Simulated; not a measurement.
# AlBO3 (R-3c): how G0W0 depends on its starting point, part 2 of 2

One-shot GW is not self-consistent; how far does the start matter for AlBO3 (R-3c)?

G0W0 on several functionals, plane waves, PAW. Known limits of the many-body steps: not at the basis limit.

So far. Step 2 (G0W0 on LDA): The gap on the mesh goes from 5.72 eV to 8.56 eV, a correction of +2.84 eV. Between the two edge states, bare exchange in place of the xc potential would open the gap by 11.92 eV, and correlation takes back 9.09 eV.

In doubt: masses and optical values from hybrid runs of this build are listed as unsure (step 4), which bears on the screening that GW takes from such a start.

### 3. G0W0 on PBE

One-shot GW remembers its start. Another functional's orbitals and levels show by how much.

This step: G0W0 on PBE, plane waves, PAW.

input.yaml

```yaml
crystal:
  lattice:
    - [2.2319, 1.2885880658, 4.5816666667]
    - [-2.2319, 1.2885880658, 4.5816666667]
    - [0.0, -2.5771761316, 4.5816666667]
  atoms:
    - { symbol: Al, position: [0.0, 0.0, 0.0] }
    - { symbol: Al, position: [0.5, 0.5, 0.5] }
    - { symbol: B, position: [0.25, 0.25, 0.25] }
    - { symbol: B, position: [0.75, 0.75, 0.75] }
    - { symbol: O, position: [0.94098, 0.55902, 0.25] }
    - { symbol: O, position: [0.25, 0.94098, 0.55902] }
    - { symbol: O, position: [0.55902, 0.25, 0.94098] }
    - { symbol: O, position: [0.05902, 0.44098, 0.75] }
    - { symbol: O, position: [0.75, 0.05902, 0.44098] }
    - { symbol: O, position: [0.44098, 0.75, 0.05902] }
kpoints:
  mp_grid: { grid: [4, 4, 4] }
hamiltonian:
  xc: pbe
scf:
  occupations: { method: fixed }
gw:
  n_empty_bands: 329
  ecut_chi: 150.0
  qp_bands: [v3, c3]
  qp_kpoints: band_edges
  screening: { model: contour_deformation }
```

On the command line:

```bash
$ dft run input.yaml --threads 3 --pin off --max-ram 64512MiB --backend cuda --events-out ev --progress --plain --runs-dir out --devices 1 --max-vram 24GiB  # rebuilt from the run's record
```

Numbers of over 12 decimals in the logs are rounded to 6 here.

The log of the run:

```text
GPUs: using 1 of 1 available (devices: 1).
[...]
GPU FFT provider: cuFFT
GPU libraries: cuBLAS 13.8.1, cuFFT 12.4.0, cuSOLVER 12.3.2
Crystal: 10 atoms, lattice volume = 79.061 Å³
Basis set: ecut = 420 eV, 1539 PW (Γ)
Bands: 34, of which v1, the nominal top of the filled ones, is band 24 counted from 1 (23 counted from 0)
Symmetry: 12 space group operations
[...]
k-points: 13 of 64
[...]
GPU buffer pool allocated for 46656 grid points (all kernels)
[...]
SCF iter   1: F=—  HF=-4803.394005 eV  |F-HF|=—  |Δ(HF+E_count)|=         —  Δρ=1.57e-3  dr2=7.01e-4  ethr=1.77e-3  ⟨swp⟩=5.0  Hψ=1697  notcnv=0  defer=98
[...]
SCF iter   6: F=-4803.397511 eV  HF=-4803.397511 eV  |F-HF|=3.06e-9  |Δ(HF+E_count)|=   2.05e-7  Δρ=3.20e-6  dr2=3.67e-9  ethr=2.08e-10  ⟨swp⟩=11.5  Hψ=1951  notcnv=0
SCF 1 converged in 6 iterations: F = -4803.397511 eV  dr2 = 3.67e-9
[...]
NSCF: frozen V_eff on 13 k-points
[...]
G₀W₀ screening: q 1/13
[... further progress lines ...]
[...]
SCF converged after 6 iterations
Free energy (F): -4803.397511 eV
[...]
Internal energy: -4803.397511 eV  (E = F + TS)
E sigma→0 (E₀):  -4803.397511 eV
Fermi energy:    7.348381 eV
[...]
--- Band table (eV; the first three rows and the last of 13) ---
  k-point 0: bands = [... 20 lower, 6.2581, 6.4878, 7.3484, 7.3484, 13.5255, 13.8639, 15.9306, 18.4098, ... 6 higher]
  k-point 1: bands = [... 20 lower, 6.0600, 6.5585, 6.7964, 7.2195, 13.7573, 14.9910, 15.1854, 17.8873, ... 6 higher]
  k-point 2: bands = [... 20 lower, 5.9482, 5.9482, 7.0561, 7.0561, 14.2732, 14.2732, 16.9312, 16.9312, ... 6 higher]
  k-point 12: bands = [... 20 lower, 6.7007, 6.7007, 6.7007, 6.7007, 13.8603, 13.8603, 16.5906, 16.5906, ... 6 higher]
[...]
0    22      6.4878   -26.1536     4.3847   -20.2853  0.7988     4.9857     5.0042  root
     0    23      7.3484   -27.4452     4.4753   -21.5826  0.8025     5.9465     5.9611  root
     0    24      7.3484   -27.4452     4.4753   -21.5826  0.8025     5.9465     5.9611  root
     0    25     13.5255    -7.8105    -4.4820   -13.5797  0.8385    14.8224    14.8128  root
     0    26     13.8639   -11.0744    -4.1425   -16.5216  0.8477    15.1771    15.1687  root
     0    27     15.9306    -8.8433    -5.1131   -15.6087  0.8202    17.6053    17.5829  root
     1    22      6.5585   -26.5502     4.4593   -20.6139  0.7999     5.0633     5.0815  root
     1    23      6.7964   -26.6758     4.4723   -20.7439  0.7996     5.3193     5.3368  root
[...]
12    24      6.7007   -27.0697     4.4641   -21.1324  0.8032     5.2102     5.2274  root
    12    25     13.8603    -6.8965    -4.7071   -12.8896  0.8434    15.1563    15.1464  root
    12    26     13.8603    -6.8965    -4.7071   -12.8896  0.8434    15.1563    15.1464  root
    12    27     16.5906   -11.5085    -4.6105   -17.7297  0.8310    18.2186    18.2013  root
```

It took 15 s on 1 × NVIDIA H100 80GB HBM3 (shared by 3 runs) with 3 threads of AMD EPYC 7R13 (Zen 3), shared host; peak memory 1.5 GiB; 20 s of CPU time.

Numbers from this step:

```yaml
bands_summed: 353
rpa_eps_infinity_on_this_mesh_eigenvalues: 2.871, 3.155, 3.155
plane_waves_in_the_screening_matrix: 333
q_points_in_the_mesh: 64
g0w0_gap_on_the_mesh: 8.560 eV
k_of_the_valence_top: 0, 0, 0
k_of_the_conduction_bottom: 0.25, 0.25, 0.25
starting_gap_on_the_mesh: 5.941 eV
z_at_the_valence_top: 0.8025
z_at_the_conduction_bottom: 0.8459
least_direct_g0w0_gap_on_the_computed_points: 8.782 eV
```

Against the run with 4×4×4 mesh, 329 empty bands, screening to 150 eV on LDA, the gap moves by +0.001 eV, while the start moved by +0.22 eV.

### 4. G0W0 on HSE06

This step: G0W0 on HSE06, plane waves, PAW.

input.yaml: that of step 3 with these lines changed.

```diff
@@ -19,3 +19,3 @@
 hamiltonian:
-  xc: pbe
+  xc: hse06
 scf:
```

The log of the run:

```text
GPUs: using 1 of 1 available (devices: 1).
[...]
davidson cushion auto → on  (no smearing: the cushion is to keep the highest requested band from converging to the state above it; pin scf.eigensolver.cushion to override)
[...]
GPU FFT provider: cuFFT
GPU libraries: cuBLAS 13.8.1, cuFFT 12.4.0, cuSOLVER 12.3.2
Crystal: 10 atoms, lattice volume = 79.061 Å³
Basis set: ecut = 420 eV, 1539 PW (Γ)
[...]
1    22      5.1851   -26.6370     3.9786   -22.0303  0.8276     4.5546     4.5569  root
     1    23      5.4247   -26.7325     3.9782   -22.1444  0.8274     4.8128     4.8149  root
[...]
12    24      5.3283   -27.1263     3.9765   -22.5257  0.8304     4.7022     4.7043  root
    12    25     14.5444    -6.5560    -4.3998   -11.8671  0.8667    15.4592    15.4557  root
    12    26     14.5444    -6.5560    -4.3998   -11.8671  0.8667    15.4592    15.4557  root
    12    27     17.3901   -11.0481    -4.2859   -16.5207  0.8557    18.5833    18.5768  root
[key lines of the parts left out:]
Free energy (F): -4804.072324 eV
Fermi energy:    5.998495 eV
```

Run time: 43 s. Hardware: 1 × NVIDIA H100 80GB HBM3 (shared by 3 runs) with 3 threads; peak memory 1.8 GiB; 61 s of CPU time.

Numbers from this step:

| Property | Result |
| --- | --- |
| bands summed | 353 |
| RPA ε∞ on this mesh (eigenvalues) | 2.546, 2.758, 2.758 |
| plane waves in the screening matrix | 333 |
| G0W0 gap on the mesh | 9.375 eV |
| k of the valence top | 0, 0, 0 |
| k of the conduction bottom | 0.25, 0.25, 0.25 |
| starting gap on the mesh | 7.930 eV |
| least direct G0W0 gap on the computed points | 9.600 eV |

Against the run with 4×4×4 mesh, 329 empty bands, screening to 150 eV on PBE, the gap moves by +0.82 eV, while the start moved by +1.99 eV.

### 5. The starts together

All on the 4×4×4 mesh with 329 empty bands and screening to 150 eV. Times are wall times on 1 × NVIDIA H100 80GB HBM3 (shared by 3 runs) with 3 threads of AMD EPYC 7R13 (Zen 3), shared host, good to a factor of about two.

```
start  starting gap (eV)  shift (eV)  G0W0 gap (eV)  RPA ε∞ (harmonic mean)  Z (valence, conduction)  time
  LDA               5.72       +2.84           8.56                    3.13               0.80, 0.84  27 s
  PBE               5.94       +2.62           8.56                    3.05               0.80, 0.85  15 s
HSE06               7.93       +1.44           9.37                    2.68               0.83, 0.87  43 s
```

How the two edges are built up, in eV (the quasiparticle level is the starting level plus Σx plus Σc less Vxc):

```
  run               edge  start      Σx     Σc     Vxc     Z     QP
  LDA        valence top   7.02  -27.36   4.44  -21.68  0.80   5.79
  LDA  conduction bottom  12.74   -7.26  -4.64  -13.51  0.84  14.34
  PBE        valence top   7.35  -27.45   4.48  -21.58  0.80   5.96
  PBE  conduction bottom  13.29   -7.20  -4.55  -12.98  0.85  14.52
HSE06        valence top   6.00  -27.47   4.00  -22.91  0.83   5.44
HSE06  conduction bottom  13.93   -6.84  -4.27  -12.00  0.87  14.82
```

For a hybrid start, Vxc holds its share of exact exchange.

### 6. Outcome

| Property | Result |
| --- | --- |
| G0W0@LDA | 8.56 eV (start 5.72 eV) |
| G0W0@PBE | 8.56 eV (start 5.94 eV) |
| G0W0@HSE06 | 9.37 eV (start 7.93 eV) |
| known limits | not at the basis limit |

The starting gaps span 2.21 eV and the G0W0 gaps 0.82 eV. Between LDA and HSE06, 0.82 eV of the 2.21 eV survives, 37 %. HSE06 screens less than LDA (ε∞ 2.68 against 3.13). Of the 0.82 eV by which its G0W0 gap is higher, the correlation part gives +0.81 eV, and exchange with the one-particle terms, which follow the orbitals, +0.003 eV. The smallest correction, +1.44 eV, is on HSE06, the start nearest to reproducing itself. Bands and cutoff are finite, so the gap is not at the basis limit. The miss can reach some tenths of an eV and take either sign; the mesh is an error of its own.

[Paths, hosts, dates, memory and timing lines, banners, echoed tables and standing remarks are left out of the program output.]

[Logs are printed without paths, hosts, clocks, repeated set-up lines and the standing remarks that a program may print on its own settings, such as how far it seeks lower states.]

[Runs of the session that timed out or met a known fault of the program may be left out.]

[Cells called generated may have been cut or substituted from an entry of the Crystallography Open Database or the Materials Project.]

[Hosts, paths, dates, database ids (printed as entryN), source tags and the programs' standing remarks are cut or masked in the printed files.]
